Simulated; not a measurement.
# Cost against accuracy in the optics of NaScSe2, part 2 of 2

Aim: to see which settings the spectrum of NaScSe2 depends on, and what each costs.

DFT, PBEsol, plane-wave PAW, default files, scalar-relativistic, independent-particle optical response without local fields.

So far. Step 6 (Scissors of 1.6 eV): ε∞ goes from 8.24 to 6.25, the least direct gap goes from 1.90 to 3.50 eV, the onset goes from 1.90 to 3.50 eV and the main peak goes from 2.57 to 4.17 eV, at about the same cost.

### 7. Scissors of 2 eV

Input file input.yaml:

```yaml
crystal:
  lattice:
    - [1.9595499654, 1.1313467, 6.90267]
    - [-1.9595499654, 1.1313467, 6.90267]
    - [0.0, -2.2626934, 6.90267]
  atoms:
    - { symbol: Se, position: [0.76042, 0.76042, 0.76042] }
    - { symbol: Se, position: [0.23958, 0.23958, 0.23958] }
    - { symbol: Sc, position: [0.5, 0.5, 0.5] }
    - { symbol: Na, position: [0.0, 0.0, 0.0] }
kpoints:
  mp_grid: { grid: [7, 7, 7] }
scf:
  occupations: { method: fixed }
hamiltonian:
  xc: pbesol
  pseudopotentials: { kind: paw }
output:
  optics:
    e_range: [0, 14]
    de: 0.05
    sigma: 0.1
    scissors: 2.0
    nscf_kmesh: { grid: [8, 8, 8] }
    bands: { spectra_wanted_up_to: 14 }
```

Command:

```bash
$ dft run input.yaml --threads 4 --pin off --max-ram 8192MiB --backend cpu --events-out ev --progress --plain --runs-dir out
```

Numbers of over 12 decimals in the logs are rounded to 6 here.

What it wrote:

```text
[...]
Crystal: 4 atoms, lattice volume = 91.816 Å³
Basis set: ecut = 420 eV, 1799 PW (Γ), FFT grids on a1−a3, a2−a3, a3
Bands: 32, of which v1, the nominal top of the filled ones, is band 26 counted from 1 (25 counted from 0)
[...]
k-points: 44 of 343
[...]
SCF 1 converged in 10 iterations: F = -14442.021975 eV  dr2 = 8.83e-12
[...]
SCF converged after 10 iterations
Free energy (F): -14442.021975 eV
[...]
Fermi energy:    7.142861 eV
[...]
(head of the table of spectra)
# eps_inf(xx yy zz) = 6.243113 6.243113 5.317751
# eps_inf_bands = all
# eps_inf_summed_bands(xx yy zz) = 6.190845 6.190845 5.264855
# eps_inf_completed(xx yy zz) = 6.243113 6.243113 5.317751
# k_sum = mesh_cells
# eps2_relative_error = 0.0008
# eps_inf_relative_error = 0.0040
# f_sum_n_eff(xx yy zz) = 20.926811 20.926811 20.914423 of n_electrons = 52.000000
# f_sum_n_eff_momentum_only(xx yy zz) = 18.580488 18.580488 18.576303
# n_bands = 52
# n_bands_set_by = photon_energy
# valid_up_to_ev = 18.817715
# evaluated_top_ev = 74.500000
# all_electron_strengths = true
# band_completion = completed
# lanczos_steps = 6
# wanted_up_to_ev = 14.000000
# change_inside_cells = 0.0001 (estimated)
```

It took 1.8 min on 4 threads of Intel Xeon at 2.50GHz (Skylake/Cascade Lake), shared host; peak memory 1.5 GiB.

Read-outs, printed or worked out from the files:

```
electronic dielectric constant ε∞, mean over x, y and z (by symmetry where fewer were run) : 5.935
absorption onset, first axis (α over 10⁴ cm⁻¹, or the direct gap if that lies higher)      : 3.896 eV
main peak of Im epsilon, first axis                                                        : 4.572 eV
least direct gap on the mesh                                                               : 3.896 eV
bands summed                                                                               : 52
spectra valid up to                                                                        : 18.82 eV
electrons in the f-sum                                                                     : 20.93
```

The runs together, line E ∥ x or y. The Im ε, E ∥ x or y by photon energy; read off at these points:

| photon energy (eV) | base run | scissors of 2 eV |
| --- | --- | --- |
| 1.500 | 0 | 0 |
| 1.750 | 0.0266 | 0 |
| 2.000 | 3.91 | 0 |
| 2.250 | 8.18 | 0 |
| 2.500 | 16.3 | 0 |
| 2.550 | 17.3 | 0 |
| 2.750 | 11.8 | 0 |
| 3.000 | 5.59 | 0 |
| 3.250 | 4.18 | 0 |
| 3.500 | 4.55 | 0 |
| 3.750 | 8.50 | 0.0266 |
| 4.000 | 9.96 | 3.91 |
| 4.250 | 10.9 | 8.17 |
| 4.500 | 10.1 | 16.3 |
| 4.550 | 9.64 | 17.3 |
| 4.750 | 7.43 | 11.8 |
| 5.000 | 7.93 | 5.59 |
| 5.250 | 7.6 | 4.19 |
| 5.500 | 6.58 | 4.55 |
| 5.750 | 5.13 | 8.50 |
| 6.000 | 4.64 | 9.96 |
| 6.250 | 2.97 | 10.9 |
| 6.500 | 3.19 | 10.1 |
| 6.750 | 3.88 | 7.43 |
| 7.000 | 4.75 | 7.93 |
| 7.200 | 6.18 | 8.24 |
| 7.250 | 6.01 | 7.60 |
| 7.500 | 4.45 | 6.58 |
| 7.750 | 4.67 | 5.13 |
| 8.000 | 3.95 | 4.64 |
| 8.250 | 4.36 | 2.97 |
| 8.500 | 5.05 | 3.19 |
| 8.750 | 4.43 | 3.88 |
| 9.000 | 3.68 | 4.75 |
| 9.250 | 3.34 | 6.01 |
| 9.500 | 2.79 | 4.45 |
| 9.750 | 3.19 | 4.67 |
| 10.000 | 2.85 | 3.95 |
| 10.250 | 2.67 | 4.36 |
| 10.500 | 2.51 | 5.05 |
| 10.750 | 2.43 | 4.43 |
| 11.000 | 2.17 | 3.68 |
| 11.250 | 2.00 | 3.34 |
| 11.500 | 1.69 | 2.79 |
| 11.750 | 1.47 | 3.19 |
| 12.000 | 1.38 | 2.85 |
| 12.250 | 1.22 | 2.67 |
| 12.500 | 0.973 | 2.51 |
| 12.750 | 0.840 | 2.43 |
| 13.000 | 0.850 | 2.17 |
| 13.250 | 0.821 | 2.00 |
| 13.500 | 0.804 | 1.69 |
| 13.750 | 0.704 | 1.47 |
| 14.000 | 0.595 | 1.38 |

ε∞ goes from 8.24 to 5.93, the least direct gap goes from 1.90 to 3.90 eV, the onset goes from 1.90 to 3.90 eV and the main peak goes from 2.57 to 4.57 eV, at about the same cost.

### 8. The ladder

Times are for 4 threads of Intel Xeon at 2.50GHz (Skylake/Cascade Lake), shared host. The runs compared:

| no. | run | absorption onset, first axis (α over 10⁴ cm⁻¹, or the direct gap if that lies higher) (eV) | electronic dielectric constant ε∞, mean over x, y and z (by symmetry where fewer were run) | main peak of Im epsilon, first axis (eV) | time | memory (GiB) |
| --- | --- | --- | --- | --- | --- | --- |
| 1 | spectrum | 1.896 | 8.242 | 2.572 | 1.9 min | 1.5 |
| 2 | scissors of 0.4 eV | 2.296 | 7.591 | 2.972 | 2 min | 1.5 |
| 3 | scissors of 0.8 eV | 2.696 | 7.064 | 3.372 | 1.9 min | 1.5 |
| 4 | scissors of 1.2 eV | 3.096 | 6.626 | 3.772 | 1.9 min | 1.5 |
| 5 | scissors of 1.6 eV | 3.496 | 6.255 | 4.172 | 1.9 min | 1.5 |
| 6 | scissors of 2 eV | 3.896 | 5.935 | 4.572 | 1.8 min | 1.5 |

### 9. What came out

| Quantity | Value |
| --- | --- |
| electronic dielectric constant ε∞, mean over x, y and z (by symmetry where fewer were run) (independent particles) | 8.24 |
| absorption onset, first axis (α over 10⁴ cm⁻¹, or the direct gap if that lies higher) | 1.90 eV |
| main peak of Im epsilon, first axis | 2.57 eV |
| photocurrent from vertical transitions in a film 500 nm thick on a perfect mirror (two passes), AM1.5G, no front reflection, all carriers collected | 17.0 mA/cm² |

**Reading.** ε∞ moves most in “scissors of 2 eV” (-28 %), “scissors of 1.6 eV” (-24 %) and “scissors of 1.2 eV” (-20 %). Lines 0.1 eV wide carry a tail of absorption under the direct gap, past the threshold already at 1.84 eV. Across the runs of step 8 the absorption onset, first axis (α over 10⁴ cm⁻¹, or the direct gap if that lies higher) runs from 1.90 eV (spectrum) to 3.90 eV (scissors of 2 eV). Excitons and phonon-assisted transitions are missing, and so are local fields; PBEsol gaps are as a rule too small, which pulls the onset down and ε∞ up. In the base run ε includes the program's bounded estimate of what the bands above those summed add.

[Logs are printed without paths, hosts, clocks, repeated set-up lines and the standing remarks that a program may print on its own settings, such as how far it seeks lower states.]

[Hosts, paths, dates, database ids (printed as entryN), source tags and the programs' standing remarks are cut or masked in the printed files.]
